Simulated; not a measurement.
## P2Ru (Pnnm): spin-orbit coupling beyond the local functionals

How far does spin-orbit coupling move the gap of P2Ru (Pnnm)?

Program: an electronic-structure code. Level of theory: density functionals with and without spin-orbit coupling, plane waves, PAW. Results are calculated unless marked as measured.

### Step 1. The starting structure

The structure is orthorhombic, space group Pnnm (No. 58). The conventional cell has a = 5.117 Å, b = 5.891 Å, c = 2.871 Å, α = 90.00°, β = 90.00°, γ = 90.00°. P has 1 P at 2.23 Å and 3 Ru at 2.35 to 2.37 Å nearest. Nearest to Ru lie 6 P at 2.35 to 2.37 Å. Farther neighbours are not listed.

The cell and positions come from the Crystallography Open Database and are kept as given unless a step says otherwise.

### Step 2. HSE06, 2×2×4 mesh

This step: DFT, HSE06, plane waves, PAW; PAW set soft_1.

The input, input.yaml:

```yaml
crystal:
  lattice:
    - [5.1169, 0.0, 0.0]
    - [0.0, 5.8915, 0.0]
    - [0.0, 0.0, 2.8709]
  atoms:
    - { symbol: P, position: [0.1617, 0.3727, 0.0] }
    - { symbol: P, position: [0.8383, 0.6273, 0.0] }
    - { symbol: P, position: [0.6617, 0.1273, 0.5] }
    - { symbol: P, position: [0.3383, 0.8727, 0.5] }
    - { symbol: Ru, position: [0.0, 0.0, 0.0] }
    - { symbol: Ru, position: [0.5, 0.5, 0.5] }
kpoints:
  mp_grid: { grid: [2, 2, 4] }
  band_path:
    path:
      - [0.0, 0.0, 0.0]
      - [0.5, 0.0, 0.0]
      - [0.5, 0.5, 0.0]
      - [0.0, 0.5, 0.0]
      - [0.0, 0.0, 0.5]
      - [0.5, 0.0, 0.5]
      - [0.5, 0.5, 0.5]
      - [0.0, 0.5, 0.5]
      - [0.0, 0.0, 0.25]
      - [0.0, 0.25, 0.25]
    npoints: 1
hamiltonian:
  xc: hse06
  pseudopotentials: { kind: paw, paw: { folder: soft_1 } }
scf:
  occupations: { method: fixed }
  n_extra_bands: 6
output:
  eigenvalues: true
```

Started as:

```
dft run input.yaml --threads 2 --pin off --max-ram 92160MiB --backend cuda --events-out ev --progress --plain --runs-dir out --devices 1 --max-vram 13GiB
```

Numbers of over 12 decimals in the logs are rounded to 6 here.

The program printed:

```text
scf.n_extra_bands = 6 over 26 filled bands (N_el = 52.0): the run solves 32 bands
exact exchange: scf.exx.singularity resolves to wigner_seitz, which cuts the screened interaction at the faces of the exchange supercell's Wigner-Seitz cell, so that each pair interacts once, at the shortest of its separations (the periodic images that this leaves out come, for a point-like exchange hole, to about 0.003 eV on a filled level). The cut falls within the interaction's reach, and what an exchange supercel [...]
GPUs: using 1 of 1 available (devices: 1).
Engine: dft, x86_64-unknown-linux-gnu
Pseudopotentials: kind: paw
Pseudopotential: P, paw, valence charge 5, recommended cutoff 420 eV (normal), soft_1/P.paw
Pseudopotential: Ru, paw, valence charge 16, recommended cutoff 420 eV (normal), soft_1/Ru.paw
Functional definition: HSE06
  parameter a = 0.25
  parameter omega = 0.11/bohr
  exchange = pbe_x - a*pbe_x_sr(omega) + a*exact_x_sr(omega)
  correlation = pbe_c
davidson cushion auto → on  (no smearing: the cushion is to keep the highest requested band from converging to the state above it; pin scf.eigensolver.cushion to override)
device memory: the entry about to start is reckoned to put 0.8 GiB on a device that reports 42.2 GiB free (of which the cap on the GPU budget leaves the run 13.0 GiB)
GPU FFT provider: cuFFT
GPU libraries: cuBLAS 13.8.2, cuFFT 12.4.0, cuSOLVER 12.3.4
Crystal: 6 atoms, lattice volume = 86.547 Å³
Basis set: ecut = 420 eV, 1671 PW (Γ)
Bands: 32, of which v1, the nominal top of the filled ones, is band 26 counted from 1 (25 counted from 0)
Symmetry: 8 space group operations
Space group: Pnnm (ITA 58), of the structure as read, at distance tolerance 4.4e-5 Å
k-points: 12 of 16
Non-local potential: P, projectors of the file, l = 0: 2, l = 1: 2, l = 2: 1
Non-local potential: Ru, projectors of the file, l = 0: 3, l = 1: 2, l = 2: 2, l = 3: 1
PAW form: soft (Blöchl's): semilocal exchange-correlation on the pseudo side does not see the compensation charge
PAW frozen core: P, regenerated for the run's functional, and the local potential with it (the file was generated under x = pbe(κ = 0.804, μ = 0.219515), c = pbe(β = 0.066725))
PAW frozen core: Ru, regenerated for the run's functional, and the local potential with it (the file was generated under x = pbe(κ = 0.804, μ = 0.219515), c = pbe(β = 0.066725))
PAW one-centre angular grid: P, 110 points (default); XC on 64 Gauss nodes
PAW one-centre angular grid: Ru, 590 points (default); XC on 64 Gauss nodes
Initial density: superposition of atomic densities (chi_scale 0.1, normalization cell, long waves kept (reshape's long-wave potential 0.00 eV rms))
Initial wavefunctions: pseudopotential atomic-orbital guess
GPU buffer pool allocated for 28800 grid points (all kernels)
[...]
Frozen-core exchange: fock
SCF iter   1: F=—  HF=-14790.013475 eV  |F-HF|=—  |Δ(HF+E_count)|=         —  Δρ=1.72e-4  dr2=1.00e-5  ethr=1.31e-6  ⟨swp⟩=3.0  Hψ=934  notcnv=0
preconditioner: auto → none  [insulator: Δε(μ)=1.096 eV  Ē_g=9.098 eV  n_scr=22 (ndim 8)  ℏωp=23.9 eV  f_vac=0.000]
iter 2 solved again at ethr=1.14e-9 eV; its pass at ethr=1.44e-8 eV (dr2=5.94e-7 eV) is discarded
SCF iter   2: F=—  HF=-14790.013484 eV  |F-HF|=—  |Δ(HF+E_count)|=   9.89e-6  Δρ=5.80e-5  dr2=7.20e-7  ethr=1.14e-9  ⟨swp⟩=2.2  Hψ=1925  notcnv=0
SCF iter   3: F=—  HF=-14790.013485 eV  |F-HF|=—  |Δ(HF+E_count)|=   7.74e-7  Δρ=2.30e-5  dr2=2.64e-7  ethr=1.14e-9  ⟨swp⟩=3.6  Hψ=1026  notcnv=0  defer=2
SCF iter   4: F=-14790.013485 eV  HF=-14790.013485 eV  |F-HF|=1.07e-8  |Δ(HF+E_count)|=   4.73e-8  Δρ=8.30e-6  dr2=2.89e-8  ethr=4.74e-10  ⟨swp⟩=2.1  Hψ=854  notcnv=0
SCF 3 converged in 4 iterations: F = -14790.013485 eV  dr2 = 2.89e-8
hybrid outer 2: dexx = +1.919e-5 eV, tail = 1.51e-7 eV, Δε = 5.57e-3 eV (about 1.90e-4 eV left of the loop's levels)
device memory: the entry about to start is reckoned to put 0.5 GiB on a device that reports 39.2 GiB free (of which the cap on the GPU budget leaves the run 13.0 GiB)
NSCF: frozen V_eff on 10 k-points
hybrid SCF converged: 2 outer / 10 inner (+6 warm-up), last move |dexx| = 1.92e-5 eV, tail = 1.51e-7 eV
Stability not checked: this state was not tested for a lower state beside it, because the functional holds exact exchange (a hybrid, or Hartree-Fock), whose exchange loop this test does not read (fock_operator; see scf.lower_state_search)
Free energy (F): -14790.013487 eV
Frozen-core exchange: fock
Harris-Foulkes:  -14790.013487 eV  (|F-HF|=1.07e-8)
Internal energy: -14790.013487 eV  (E = F + TS)
E sigma→0 (E₀):  -14790.013487 eV
Fermi energy:    13.331671 eV
--- Per-component energies (eV) ---
  E_band       = -339.686382
  E_kinetic    = 1208.050030
  E_local      = -4216.858559  (includes V_loc(G=0)·N_el)
  E_nonlocal   = 944.158954
  E_hartree    = 1550.767028
  E_xc         = -513.547300
  E_vxc        = -546.500897  (∫ρ·V_xc dr)
  E_exx        = -143.562767  (= α·E_x^exact, valence–valence)
  E_paw        = -9220.902332  (= ΣΔE_a)
  E_vpaw       = -542.938553  (= ΣTr[D̂ρ^β])
  E_aug_tail   = 0.001309  (compensation charges beyond the density's cutoff)
  E_ewald      = -4396.836480
  E_core_change = -1.283369  (= ΣΔE_core)
  E_smearing   = -0.000000  (= −TS)
  E_closure    = 0.000000  (closes the sum)
  Σ components = -14790.013487   (vs F -14790.013487, Δ=1.82e-12)
--- Band table (eV; the first three rows and the last of 12) ---
  k-point 0: bands = [... 22 lower, 11.7347, 12.3536, 12.4042, 12.6019, 15.6253, 17.3417, 17.6719, 18.2272, ... 2 higher]
  k-point 1: bands = [... 22 lower, 11.5967, 11.9488, 12.1974, 12.3645, 14.4283, 14.8744, 17.3150, 17.3310, ... 2 higher]
  k-point 2: bands = [... 22 lower, 12.0896, 12.0896, 12.1805, 12.1805, 15.3549, 15.3549, 17.4276, 17.4276, ... 2 higher]
  k-point 11: bands = [... 22 lower, 11.4033, 11.4033, 12.9619, 12.9619, 15.8207, 15.8207, 16.9928, 16.9928, ... 2 higher]
```

Elapsed: 24 s, on 1 × NVIDIA H100 80GB HBM3 (shared by 6 runs) with 2 threads of AMD EPYC 7R13 (Zen 3), shared host; peak memory 1.2 GiB; 25 s of CPU time.

Numbers from this step:

```yaml
gap: 1.097 eV
valence_top_at: T
conduction_bottom_at: k = (0.000, 0.000, 0.250)
least_direct_gap: 1.814 eV
exact_exchange_fraction: 0.25
```

The gap is indirect, with the least direct gap 0.72 eV higher.

### Step 3. HSE06+SOC, 2×2×4 mesh

The many-body steps leave out spin-orbit coupling, so its effect is taken from a two-component run, with twice the bands.

This step: DFT, HSE06 with spin-orbit coupling, plane waves, PAW; PAW set soft_1.

Edit input.yaml of step 2 so:

```diff
@@ -29,7 +29,14 @@
   xc: hse06
-  pseudopotentials: { kind: paw, paw: { folder: soft_1 } }
+  pseudopotentials: { kind: paw_fr, paw: { folder: soft_1 } }
 scf:
-  occupations: { method: fixed }
-  n_extra_bands: 6
+  occupations: { method: fermi_dirac, width: 0.02 }
+  n_extra_bands: 12
+magnetization:
+  noncollinear: true
+  spin_orbit: true
 output:
   eigenvalues: true
+  write_density: true
+  write_potential: true
+  elf: true
+  volumetric_format: npy
```

The program printed:

```text
[...]
GPUs: using 1 of 1 available (devices: 1).
[...]
non-collinear run that drives no moment, with spin-orbit: no starting moment large enough to seed its density (crystal.atoms[].spin), no starting occupations that ask for one, no magnetisation constraint and no magnetic field, so the semilocal B_xc is pinned to zero
[...]
GPU FFT provider: cuFFT
GPU libraries: cuBLAS 13.8.2, cuFFT 12.4.0, cuSOLVER 12.3.4
Crystal: 6 atoms, lattice volume = 86.547 Å³
Basis set: ecut = 420 eV, 1671 PW (Γ)
Bands: 64, of which v1, the nominal top of the filled ones, is band 52 counted from 1 (51 counted from 0)
Symmetry: 8 space group operations + 8 with time reversal
[...]
k-points: 12 of 16
Projection manifold: j_resolved (fully-relativistic pseudo-atomic orbitals)
[...]
GPU buffer pool allocated for 28800 grid points (all kernels)
[...]
SCF iter   1: F=—  HF=-14788.429229 eV  |F-HF|=—  |Δ(HF+E_count)|=         —  Δρ=9.51e-2  dr2=7.70e0  dr2_m=0.00e0 (ungated)  ethr=1.00e-1  |M|=0.00e0 ∫|m|=0.00e0 μB  |m|>n=0.0e0 m-floor=0.0e0 τ_xc=0.0e0  β_m=0.30  ⟨swp⟩=4.0  Hψ=2891  notcnv=0
[...]
SCF iter   7: F=-14786.969747 eV  HF=-14786.969748 eV  |F-HF|=9.01e-7  |Δ(HF+E_count)|=   8.11e-6  Δρ=4.19e-5  dr2=1.47e-6  dr2_m=0.00e0 (ungated)  ethr=4.50e-8  |M|=0.00e0 ∫|m|=0.00e0 μB  |m|>n=0.0e0 m-floor=0.0e0 τ_xc=0.0e0  ⟨swp⟩=4.0  Hψ=2147  notcnv=0
SCF 1 stopped early in 7 iterations: F = -14786.969747 eV  dr2 = 1.47e-6
[...]
GPU FFT provider: cuFFT
GPU libraries: cuBLAS 13.8.2, cuFFT 12.4.0, cuSOLVER 12.3.4
Projection manifold: j_resolved (fully-relativistic pseudo-atomic orbitals)
[...]
GPU buffer pool allocated for 28800 grid points (all kernels)
[...]
Frozen-core exchange: fock
SCF iter   1: F=—  HF=-14787.859068 eV  |F-HF|=—  |Δ(HF+E_count)|=         —  Δρ=8.79e-3  dr2=5.46e-2  dr2_m=0.00e0 (ungated)  ethr=2.83e-8  |M|=0.00e0 ∫|m|=0.00e0 μB  |m|>n=0.0e0 m-floor=0.0e0 τ_xc=0.0e0  β_m=0.30  ⟨swp⟩=8.8  Hψ=4805  notcnv=0
[...]
SCF iter   6: F=-14787.869726 eV  HF=-14787.869729 eV  |F-HF|=3.78e-6  |Δ(HF+E_count)|=   3.13e-5  Δρ=7.11e-5  dr2=1.73e-5  dr2_m=0.00e0 (ungated)  ethr=2.83e-8  |M|=0.00e0 ∫|m|=0.00e0 μB  |m|>n=0.0e0 m-floor=0.0e0 τ_xc=0.0e0  ⟨swp⟩=3.1  Hψ=1950  notcnv=0
SCF 2 stopped early in 6 iterations: F = -14787.869726 eV  dr2 = 1.73e-5
[...]
hybrid outer 1: dexx = +4.224e-2 eV, tail = 1.38e-4 eV
GPU FFT provider: cuFFT
GPU libraries: cuBLAS 13.8.2, cuFFT 12.4.0, cuSOLVER 12.3.4
Projection manifold: j_resolved (fully-relativistic pseudo-atomic orbitals)
GPU buffer pool allocated for 28800 grid points (all kernels)
[...]
Frozen-core exchange: fock
SCF iter   1: F=—  HF=-14787.869733 eV  |F-HF|=—  |Δ(HF+E_count)|=         —  Δρ=1.78e-4  dr2=1.54e-5  dr2_m=0.00e0 (ungated)  ethr=1.32e-6  |M|=0.00e0 ∫|m|=0.00e0 μB  |m|>n=0.0e0 m-floor=0.0e0 τ_xc=0.0e0  β_m=0.30  ⟨swp⟩=4.0  Hψ=1884  notcnv=0
[...]
SCF iter   5: F=-14787.869743 eV  HF=-14787.869743 eV  |F-HF|=2.67e-8  |Δ(HF+E_count)|=   1.01e-6  Δρ=1.17e-5  dr2=6.18e-8  dr2_m=0.00e0 (ungated)  ethr=1.12e-10  |M|=0.00e0 ∫|m|=0.00e0 μB  |m|>n=0.0e0 m-floor=0.0e0 τ_xc=0.0e0  ⟨swp⟩=4.6  Hψ=2573  notcnv=0
SCF 3 converged in 5 iterations: F = -14787.869743 eV  dr2 = 6.18e-8
[...]
NSCF: frozen V_eff on 10 k-points
[...]
Magnetization: |M| = 0.0000 μB,  M = (+0.0000, +0.0000, +0.0000) μB
Absolute magnetization: 0.0000 μB (∫|m|)
  site 0: m = (+0.0000, +0.0000, +0.0000) μB, |m| = 0.0000 μB  (R = 0.92 Å)
  site 1: m = (+0.0000, +0.0000, +0.0000) μB, |m| = 0.0000 μB  (R = 0.92 Å)
  site 2: m = (+0.0000, +0.0000, +0.0000) μB, |m| = 0.0000 μB  (R = 0.92 Å)
  site 3: m = (+0.0000, +0.0000, +0.0000) μB, |m| = 0.0000 μB  (R = 0.92 Å)
  site 4: m = (+0.0000, +0.0000, +0.0000) μB, |m| = 0.0000 μB  (R = 0.97 Å)
  site 5: m = (+0.0000, +0.0000, +0.0000) μB, |m| = 0.0000 μB  (R = 0.97 Å)
Free energy (F): -14787.869744 eV
Frozen-core exchange: fock
[...]
Internal energy: -14787.869744 eV  (E = F + TS)
E sigma→0 (E₀):  -14787.869744 eV
Fermi energy:    13.887591 eV
[...]
--- Band table (eV; the first three rows and the last of 12) ---
  k-point 0: bands = [... 48 lower, 12.4552, 12.4552, 12.6435, 12.6435, 15.6261, 15.6261, 17.3419, 17.3419, ... 8 higher]
  k-point 1: bands = [... 48 lower, 12.1925, 12.1925, 12.3785, 12.3785, 14.4374, 14.4374, 14.8771, 14.8771, ... 8 higher]
  k-point 2: bands = [... 48 lower, 12.1888, 12.1888, 12.1888, 12.1888, 15.3558, 15.3558, 15.3558, 15.3558, ... 8 higher]
  k-point 11: bands = [... 48 lower, 12.9616, 12.9616, 12.9616, 12.9616, 15.8248, 15.8248, 15.8248, 15.8248, ... 8 higher]
```

Run time: 53 s. Hardware: 1 × NVIDIA H100 80GB HBM3 (shared by 6 runs) with 2 threads; peak memory 1.5 GiB.

Numbers from this step:

* gap: 1.088 eV
* valence top at: T
* conduction bottom at: k = (0.000, 0.000, 0.250)
* least direct gap: 1.798 eV
* exact-exchange fraction: 0.25

The gap stands −0.01 eV against HSE06.

### Step 4. Together

Times are wall times on 1 × NVIDIA H100 80GB HBM3 (shared by 6 runs) with 2 threads of AMD EPYC 7R13 (Zen 3), shared host, good to a factor of about two.

```
level  gap (eV)  with coupling (eV)  change (eV)  time  with coupling
HSE06      1.10                1.09        −0.01  24 s           53 s
```

### Step 5. Summary of results

| Quantity | Value |
| --- | --- |
| HSE06 | 1.10 eV |
| HSE06+SOC | 1.09 eV |

**Reading.** Spin-orbit coupling changes the gap by −0.01 eV and the least direct gap by −0.02 eV. The runs have no spin polarisation. For a closed low-spin shell that is the natural state; where a d or f shell is open it is a constraint, and the gap is then not the crystal's own.

[Paths, hosts, dates, memory and timing lines, banners, echoed tables and standing remarks are left out of the program output.]

[Logs are printed without paths, hosts, clocks, repeated set-up lines and the standing remarks that a program may print on its own settings, such as how far it seeks lower states.]

[Runs of the session that timed out or met a known fault of the program may be left out.]

[Cells called generated may have been cut or substituted from an entry of the Crystallography Open Database or the Materials Project.]

[Hosts, paths, dates, database ids (printed as entryN), source tags and the programs' standing remarks are cut or masked in the printed files.]
